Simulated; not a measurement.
# BaTiO3 (Pm-3m): how ε∞ follows the gap

The empty bands of BaTiO3 (Pm-3m) are shifted up rigidly by Δ, and ε∞ is computed for each shift.

Symmetry: Pm-3m, No. 221, cubic system. The conventional cell has a = 4.006 Å, b = 4.006 Å, c = 4.006 Å, α = 90.00°, β = 90.00°, γ = 90.00°. Ba on site b has 12 O at 2.83 Å as nearest neighbours. Ti on site a is surrounded by 6 O at 2.00 Å. Around O on site d lie 2 Ti at 2.00 Å.

Method: PBE, independent particles, k-mesh 6×6×6 with interpolation inside its cells, Gaussian parameter 0.1 eV.

Launch of the response step: `dft run input.yaml --threads 4 --pin off --max-ram 8192MiB --backend cpu --events-out ev --progress --plain --runs-dir out`. The series took 53 s in all, on 4 threads of Intel(R) Xeon(R) Platinum 8488C (Sapphire Rapids) (shared host).

| Δ (eV) | ε∞ |
| --- | --- |
| 0.00 | 6.834 |
| 0.40 | ? |
| 0.80 | 6.089 |
| 1.20 | 5.797 |
| 1.60 | 5.542 |
| 2.00 | 5.319 |

With one effective transition at E₀ and fixed dipole strength, ε∞ − 1 = A/(E₀ + Δ), so 1/(ε∞ − 1) is linear in Δ.

Working, on the rows shown:

| x = Δ (eV) | y = 1/(ε∞ − 1) |
| --- | --- |
| 0 | 0.171409 |
| 0.8 | 0.196502 |
| 1.2 | 0.208464 |
| 1.6 | 0.220167 |
| 2 | 0.231535 |

Means: x̄ = 1.12, ȳ = 0.20562. Σ(x − x̄)(y − ȳ) = 0.07125, Σ(x − x̄)² = 2.368. Slope = 0.07125 / 2.368 = 0.03009; intercept = ȳ − slope · x̄ = 0.17192. Turned back into ε∞, the line misses the rows shown by at most 0.017.

**Question.** Fill in the last column of the withheld row.

**Answer.** At x = 0.4 the line gives y = 0.18395, that is 6.436. The run gave 6.429, so the interpolation is off by 0.0072, 0.5 % of the range in the table.

Refitted with all rows, the slope is 0.03004 and the intercept 0.17201. These give E₀ = intercept/slope = 5.7 eV, far above the least direct gap of 1.91 eV: most of the screening comes from transitions well over the edge. Over the first step ε∞ falls by 15 % per eV. Excitons are left out and so are local fields; PBE gaps are as a rule too small. Spin-orbit coupling is left out.
